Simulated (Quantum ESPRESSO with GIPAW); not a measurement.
## Solid-state NMR of Ge3N4 by GIPAW

Wanted: NMR shieldings for each site of Ge3N4.

Program: Quantum ESPRESSO with GIPAW 8.0dev (patched build). Level of theory: DFT, PBEsol, plane-wave PAW (pslibrary 1.0.0 recipes), scalar-relativistic, GIPAW; a patched development version of the program. Results are calculated unless marked as measured.

## Step 1: The starting structure

The structure is hexagonal, space group P6_3/m (No. 176). The conventional cell has a = 8.051 Å, b = 8.051 Å, c = 3.084 Å, α = 90.00°, β = 90.00°, γ = 120.00°. Nearest to Ge lie 4 N at 1.83 to 1.85 Å. Nearest to N lie 3 Ge at 1.84 to 1.85 Å. Nearest to N lie 3 Ge at 1.83 Å. Farther neighbours and most contacts between anions are not listed.

The cell is a computed entry of the Materials Project; it need not be the form that is stable at ambient conditions.

This structure had its atoms relaxed beforehand (DFT, PBEsol, plane-wave PAW (pslibrary 1.0.0 recipes), Quantum ESPRESSO with GIPAW), starting from the database entry, since shieldings follow bond lengths closely.

## Step 2: Self-consistent run

The shielding is a linear response of the occupied states, which this run provides. It is converged far beyond what an energy needs, since the response uses the wavefunctions themselves. No empty states are asked for: the response is solved without them. The mesh has a spacing of 0.23 Å⁻¹ at most. The PAW files were made with ld1.x from the pslibrary 1.0.0 recipes, with GIPAW reconstruction switched on.

scf.in

```
&control
  calculation = 'scf'
  prefix = 'x'
  outdir = './tmp/'
  pseudo_dir = './'
/
&system
  ibrav = 0
  nat = 14
  ntyp = 2
  ecutwfc = 55
  ecutrho = 340
  nbnd = 62
/
&electrons
  conv_thr = 1.0d-10
  mixing_beta = 0.7
  electron_maxstep = 100
/
ATOMIC_SPECIES
  Ge 72.630 Ge.pbesol-dn-kjpaw_psl.1.0.0-gipaw.UPF
  N 14.007 N.pbesol-n-kjpaw_psl.1.0.0-gipaw.UPF
CELL_PARAMETERS angstrom
  8.05093149 0.00000000 0.00000000
  -4.02546574 6.97231119 0.00000000
  0.00000000 0.00000000 3.08352139
ATOMIC_POSITIONS crystal
  Ge 0.16904590 0.76238810 0.25000000
  Ge 0.40665780 0.16904590 0.75000000
  Ge 0.76238810 0.59334220 0.75000000
  Ge 0.23761189 0.40665780 0.25000000
  Ge 0.59334220 0.83095410 0.25000000
  Ge 0.83095410 0.23761189 0.75000000
  N 0.30514831 0.33051086 0.75000000
  N 0.33051086 0.02536254 0.25000000
  N 0.02536254 0.69485169 0.75000000
  N 0.97463746 0.30514831 0.25000000
  N 0.69485169 0.66948914 0.25000000
  N 0.66948914 0.97463746 0.75000000
  N 0.33333333 0.66666667 0.25000000
  N 0.66666667 0.33333333 0.75000000
K_POINTS automatic
  4 4 9 0 0 0
```

Launch:

```sh
$ mpirun -np 4 pw.x -nk 4 -in scf.in > scf.out
```

The log of the run:

```text
[...]
as large as its charge; the limit is 4.5
     Functions over the limit replaced by smooth ones with the moment of the charge, as mend_augmentation asks: 2
     This moves results (see INPUT_PW). Waves and levels in the save fit builds from 8.0dev_s219 on
     using ibrav=0 with symmetry is DISCOURAGED, use correct ibrav instead

     bravais-lattice index     =            0
     lattice parameter (alat)  =      15.2141  a.u.
     unit-cell volume          =    1168.0635 (a.u.)^3
     number of atoms/cell      =           14
     number of atomic types    =            2
     number of electrons       =       124.00
     number of Kohn-Sham states=           62
     kinetic-energy cutoff     =      55.0000  Ry
     charge density cutoff     =     340.0000  Ry
     scf convergence threshold =      1.0E-10
     mixing beta               =       0.7000
     number of iterations used =            8  plain     mixing
     Exchange-correlation= SLA-PW-PSX-PSC
                           (   1   4  10   8   0   0   0)
[...]
Ge               14.00    72.63000     Ge( 1.00)
     N                 5.00    14.00700     N ( 1.00)

     12 Sym. Ops., with inversion, found ( 6 have fractional translation)
[...]
number of k points=    20
[...]
Dense  grid:   123587 G-vectors     FFT dimensions: (  90,  90,  36)

     Smooth grid:    64371 G-vectors     FFT dimensions: (  72,  72,  30)

     Check: negative core charge=   -0.000005

     Initial potential from superposition of free atoms

     starting charge     123.9957, renormalised to     124.0000
     Starting wfcs are   86 randomized atomic wfcs

     Self-consistent Calculation

     iteration #  1     ecut=    55.00 Ry     beta= 0.70
     Davidson diagonalization with overlap
     ethr =  1.00E-02,  avg # of iterations =  2.0

     total energy              =   -2095.89218435 Ry
     estimated scf accuracy    <       3.85528287 Ry

     iteration #  2     ecut=    55.00 Ry     beta= 0.70
     Davidson diagonalization with overlap
     ethr =  3.11E-03,  avg # of iterations =  3.0

     total energy              =   -2097.10242445 Ry
     estimated scf accuracy    <       3.03789950 Ry

     iteration #  3     ecut=    55.00 Ry     beta= 0.70
     Davidson diagonalization with overlap
     ethr =  2.45E-03,  avg # of iterations =  2.0

     total energy              =   -2097.60137886 Ry
     estimated scf accuracy    <       0.03010150 Ry

[...]
total energy              =   -2097.62066607 Ry
[...]
iteration # 13     ecut=    55.00 Ry     beta= 0.70
     Davidson diagonalization with overlap
     ethr =  1.40E-13,  avg # of iterations =  4.2

     total energy              =   -2097.62066607 Ry
     estimated scf accuracy    <          2.1E-10 Ry

     iteration # 14     ecut=    55.00 Ry     beta= 0.70
     Davidson diagonalization with overlap
     ethr =  1.40E-13,  avg # of iterations =  2.0

     End of self-consistent calculation
     [one-electron energies left out]

!    total energy              =   -2097.62066607 Ry
     total all-electron energy =    -26042.748974 Ry
     estimated scf accuracy    <          2.5E-13 Ry

     The total energy is the sum of the following terms:
     one-electron contribution =    -890.52870937 Ry
     hartree contribution      =     539.18742261 Ry
     xc contribution           =    -279.52736330 Ry
     ewald contribution        =    -721.47198956 Ry
     one-center paw contrib.   =    -745.28002646 Ry

     convergence has been achieved in  14 iterations
[...]
JOB DONE.
```

Wall time 80 s (4 MPI ranks of Intel Xeon Platinum 8488C (Sapphire Rapids), shared host); peak memory 1.2 GiB; 5.3 min of CPU time.

It converged in 14 cycles to an estimated accuracy of 2e-13 Ry, on 20 irreducible k-points.

## Step 3: GIPAW: job nmr

A uniform field breaks periodicity, so gipaw.x applies it as a wave of small q and takes the limit. It solves for the first-order states, builds the induced current and gets the field at each nucleus by Biot–Savart; the PAW spheres add what the smooth waves miss near the nuclei. pawproj makes the reconstruction use the PAW data sets' own projectors.

nmr.in

```
&inputgipaw
  job = 'nmr'
  prefix = 'x'
  tmp_dir = './tmp/'
  restart_mode = 'from_scratch'
  verbosity = 'low'
  q_gipaw = 0.01
  spline_ps = .true.
  conv_threshold = 1.0d-11
  use_nmr_macroscopic_shape = .false.
  pawproj(1) = .true.
  pawproj(2) = .true.
/
```

Launch:

```sh
$ mpirun -np 4 gipaw.x -in nmr.in > nmr.out
```

The log of the run:

```text
[banner, memory and clock lines left out]
[a note of our patched build left out]

     Parallelizing q-star over 1 images

     IMPORTANT: XC functional enforced from input :
     Exchange-correlation= PBESOL
                           (   1   4  10   8   0   0   0)
     Any further DFT definition will be discarded
     Please, verify this is what you really want

     In N.pbesol-n-kjpaw_psl.1.0.0-gipaw.UPF the largest augmentation function (projectors 1 and 4, L = 1) is 9.4 times
     as large as its charge; the limit is 4.5
     Functions over the limit replaced by smooth ones with the moment of the charge, as in the saved run: 2

     Check: negative core charge=   -0.000005
[...]
WARNING: some symmetry operations do not permute x, y and z, so the susceptibility and the shape term are
     wrong: all shieldings move alike (in wurtzite BN nosym gave 13 and 6 ppm more at 3 and 6 points an axis).
     Run pw.x with nosym, and raise the mesh until the susceptibility stays

     alpha_pv=     49.0599 eV

     spline_ps is .false., expect some extrapolation errors

     q-space interpolation up to    66.00 Rydberg

     GIPAW job: nmr
     NMR macroscopic correction: no
[...]
Computing the magnetic susceptibility     isolve=0    ethr=  0.1000E-10
     Starting from scratch
     k-point #    1 of    20      pool #  1    cpu time:       2.3
[...]
End of magnetic susceptibility calculation

     f-sum rule (1st term):
           -76.7376          0.0001          0.0000
            -0.0001        -76.7376         -0.0000
             0.0000          0.0000        -76.7820

     f-sum rule (2nd term):
            -0.8742         -0.0001         -0.0000
             0.0001         -0.8742         -0.0000
             0.0000         -0.0000         -0.8479

     f-sum rule (should be   -77.6044):
           -77.6118         -0.0000         -0.0000
             0.0000        -77.6118         -0.0000
             0.0000         -0.0000        -77.6299

[... susceptibilities left out ...]
     Contributions to the NMR chemical shifts: -------------------------------

     Macroscopic shape contribution in ppm:                    0.00
             0.0000          0.0000          0.0000
             0.0000          0.0000          0.0000
             0.0000          0.0000          0.0000

     Core contribution in ppm:

     Atom  1  Ge  pos: ( -0.212148  0.660247  0.095750)  core sigma:        2450.56
     Atom  2  Ge  pos: (  0.322135  0.146398  0.287251)  core sigma:        2450.56
     Atom  3  Ge  pos: (  0.465717  0.513849  0.287251)  core sigma:        2450.56
     Atom  4  Ge  pos: (  0.034283  0.352176  0.095750)  core sigma:        2450.56
     Atom  5  Ge  pos: (  0.177865  0.719627  0.095750)  core sigma:        2450.56
     Atom  6  Ge  pos: (  0.712148  0.205778  0.287251)  core sigma:        2450.56
     Atom  7  N   pos: (  0.139893  0.286231  0.287251)  core sigma:         235.22
     Atom  8  N   pos: (  0.317830  0.021965  0.095750)  core sigma:         235.22
     Atom  9  N   pos: ( -0.322063  0.601759  0.287251)  core sigma:         235.22
     Atom 10  N   pos: (  0.822063  0.264266  0.095750)  core sigma:         235.22
     Atom 11  N   pos: (  0.360107  0.579795  0.095750)  core sigma:         235.22
     Atom 12  N   pos: (  0.182170  0.844061  0.287251)  core sigma:         235.22
     Atom 13  N   pos: ( -0.000000  0.577350  0.095750)  core sigma:         235.22
     Atom 14  N   pos: (  0.500000  0.288675  0.287251)  core sigma:         235.22

     Bare contribution in ppm:

     Atom  1  Ge  pos: ( -0.212148  0.660247  0.095750)  bare sigma:          23.72
[...]
Atom  2  Ge  pos: (  0.322135  0.146398  0.287251)  bare sigma:          23.72
[...]
Atom  3  Ge  pos: (  0.465717  0.513849  0.287251)  bare sigma:          23.72
[...]
Atom  4  Ge  pos: (  0.034283  0.352176  0.095750)  bare sigma:          23.72
[...]
Atom  5  Ge  pos: (  0.177865  0.719627  0.095750)  bare sigma:          23.72
[...]
Atom  6  Ge  pos: (  0.712148  0.205778  0.287251)  bare sigma:          23.72
[...]
Atom  7  N   pos: (  0.139893  0.286231  0.287251)  bare sigma:           1.19
[...]
Atom  8  N   pos: (  0.317830  0.021965  0.095750)  bare sigma:           1.19
[...]
Atom  9  N   pos: ( -0.322063  0.601759  0.287251)  bare sigma:           1.19
[...]
Atom 10  N   pos: (  0.822063  0.264266  0.095750)  bare sigma:           1.19
[...]
Atom 11  N   pos: (  0.360107  0.579795  0.095750)  bare sigma:           1.19
[...]
Atom 12  N   pos: (  0.182170  0.844061  0.287251)  bare sigma:           1.19
[...]
Atom 13  N   pos: ( -0.000000  0.577350  0.095750)  bare sigma:         -11.86
[...]
Atom 14  N   pos: (  0.500000  0.288675  0.287251)  bare sigma:         -11.86
[...]
Diamagnetic contribution in ppm:

     Atom  1  Ge  pos: ( -0.212148  0.660247  0.095750)  dia sigma:         282.53
[...]
Atom  7  N   pos: (  0.139893  0.286231  0.287251)  para sigma:         -78.66
[...]
Atom  8  N   pos: (  0.317830  0.021965  0.095750)  para sigma:         -78.66
[...]
Atom  9  N   pos: ( -0.322063  0.601759  0.287251)  para sigma:         -78.66
[...]
Atom 10  N   pos: (  0.822063  0.264266  0.095750)  para sigma:         -78.66
[...]
Atom 11  N   pos: (  0.360107  0.579795  0.095750)  para sigma:         -78.66
[...]
Atom 12  N   pos: (  0.182170  0.844061  0.287251)  para sigma:         -78.66
[...]
Atom 13  N   pos: ( -0.000000  0.577350  0.095750)  para sigma:         -96.93
[...]
Atom 14  N   pos: (  0.500000  0.288675  0.287251)  para sigma:         -96.93
[...]
Paramagnetic US occ-occ contribution in ppm:

     Atom  1  Ge  pos: ( -0.212148  0.660247  0.095750)  para_oo sigma:         -10.35
[...]
Atom  2  Ge  pos: (  0.322135  0.146398  0.287251)  para_oo sigma:         -10.35
[...]
Atom  3  Ge  pos: (  0.465717  0.513849  0.287251)  para_oo sigma:         -10.35
[...]
Atom  4  Ge  pos: (  0.034283  0.352176  0.095750)  para_oo sigma:         -10.35
[...]
Atom  5  Ge  pos: (  0.177865  0.719627  0.095750)  para_oo sigma:         -10.35
[...]
Atom  6  Ge  pos: (  0.712148  0.205778  0.287251)  para_oo sigma:         -10.35
[...]
Atom  7  N   pos: (  0.139893  0.286231  0.287251)  para_oo sigma:          -0.89
[...]
Atom  8  N   pos: (  0.317830  0.021965  0.095750)  para_oo sigma:          -0.89
[...]
Atom  9  N   pos: ( -0.322063  0.601759  0.287251)  para_oo sigma:          -0.89
[...]
Atom 10  N   pos: (  0.822063  0.264266  0.095750)  para_oo sigma:          -0.89
[...]
Atom 11  N   pos: (  0.360107  0.579795  0.095750)  para_oo sigma:          -0.89
[...]
Atom 12  N   pos: (  0.182170  0.844061  0.287251)  para_oo sigma:          -0.89
[...]
Atom 13  N   pos: ( -0.000000  0.577350  0.095750)  para_oo sigma:          -0.86
[...]
Atom 14  N   pos: (  0.500000  0.288675  0.287251)  para_oo sigma:          -0.86
[...]
Paramagnetic US L_R Q_R contribution in ppm:

     Atom  1  Ge  pos: ( -0.212148  0.660247  0.095750)  para_lq sigma:       -1213.56
[...]
Atom  2  Ge  pos: (  0.322135  0.146398  0.287251)  para_lq sigma:       -1213.56
[...]
Atom  3  Ge  pos: (  0.465717  0.513849  0.287251)  para_lq sigma:       -1213.56
[...]
Atom  4  Ge  pos: (  0.034283  0.352176  0.095750)  para_lq sigma:       -1213.56
[...]
Atom  5  Ge  pos: (  0.177865  0.719627  0.095750)  para_lq sigma:       -1213.56
[...]
Atom  6  Ge  pos: (  0.712148  0.205778  0.287251)  para_lq sigma:       -1213.56
[...]
Atom  7  N   pos: (  0.139893  0.286231  0.287251)  para_lq sigma:         -53.55
[...]
Atom  8  N   pos: (  0.317830  0.021965  0.095750)  para_lq sigma:         -53.55
[...]
Atom  9  N   pos: ( -0.322063  0.601759  0.287251)  para_lq sigma:         -53.55
[...]
Atom 10  N   pos: (  0.822063  0.264266  0.095750)  para_lq sigma:         -53.55
[...]
Atom 11  N   pos: (  0.360107  0.579795  0.095750)  para_lq sigma:         -53.55
[...]
Atom 12  N   pos: (  0.182170  0.844061  0.287251)  para_lq sigma:         -53.55
[...]
Atom 13  N   pos: ( -0.000000  0.577350  0.095750)  para_lq sigma:         -53.78
[...]
Atom 14  N   pos: (  0.500000  0.288675  0.287251)  para_lq sigma:         -53.78
[...]
Total NMR chemical shifts in ppm: ---------------------------------------
     (adopting the Simpson convention for anisotropy and asymmetry)-----------

     Atom  1  Ge  pos: ( -0.212148  0.660247  0.095750)  Total sigma:        1241.40
          1242.0053         -2.5783          0.0000
           -37.1959       1207.2757         -0.0000
             0.0000         -0.0000       1274.9113

     Ge      1    anisotropy:    -64.74    eta:    0.5531
[...]
Atom  2  Ge  pos: (  0.322135  0.146398  0.287251)  Total sigma:        1241.40
[... its tensor is left out ...]
     Atom  3  Ge  pos: (  0.465717  0.513849  0.287251)  Total sigma:        1241.40
[... its tensor is left out ...]
     Atom  4  Ge  pos: (  0.034283  0.352176  0.095750)  Total sigma:        1241.40
[... its tensor is left out ...]
     Atom  5  Ge  pos: (  0.177865  0.719627  0.095750)  Total sigma:        1241.40
[... its tensor is left out ...]
     Atom  6  Ge  pos: (  0.712148  0.205778  0.287251)  Total sigma:        1241.40
[... its tensor is left out ...]
     Atom  7  N   pos: (  0.139893  0.286231  0.287251)  Total sigma:         110.05
           108.9670          9.8946         -0.0000
             4.6342        119.5038         -0.0000
            -0.0000         -0.0000        101.6799

     N       7    anisotropy:     19.74    eta:    0.2722
[...]
Atom  8  N   pos: (  0.317830  0.021965  0.095750)  Total sigma:         110.05
[... its tensor is left out ...]
     Atom  9  N   pos: ( -0.322063  0.601759  0.287251)  Total sigma:         110.05
[... its tensor is left out ...]
     Atom 10  N   pos: (  0.822063  0.264266  0.095750)  Total sigma:         110.05
[... its tensor is left out ...]
     Atom 11  N   pos: (  0.360107  0.579795  0.095750)  Total sigma:         110.05
[... its tensor is left out ...]
     Atom 12  N   pos: (  0.182170  0.844061  0.287251)  Total sigma:         110.05
[... its tensor is left out ...]
     Atom 13  N   pos: ( -0.000000  0.577350  0.095750)  Total sigma:          78.54
            71.5849         -9.1437          0.0000
             9.1437         71.5849         -0.0000
             0.0000         -0.0000         92.4428

     N      13    anisotropy:     20.86    eta:    0.0000
[...]
Atom 14  N   pos: (  0.500000  0.288675  0.287251)  Total sigma:          78.54
[... its tensor is left out ...]
```

The job ended after 22 min (4 MPI ranks; peak memory 0.64 GiB).

(Part 1 of 2 ends here.)

[Banner, clock, file and message-heading lines were taken out of the pw.x and gipaw.x logs.]

[Logs are printed without paths, hosts, clocks, repeated set-up lines and the standing remarks that a program may print on its own settings, such as how far it seeks lower states.]

[Hosts, paths, dates, database ids (printed as entryN), source tags and the programs' standing remarks are cut or masked in the printed files.]

[Where no reference line passes its bar on scatter, no shift is given, so a measured shift of this compound may stand uncompared.]
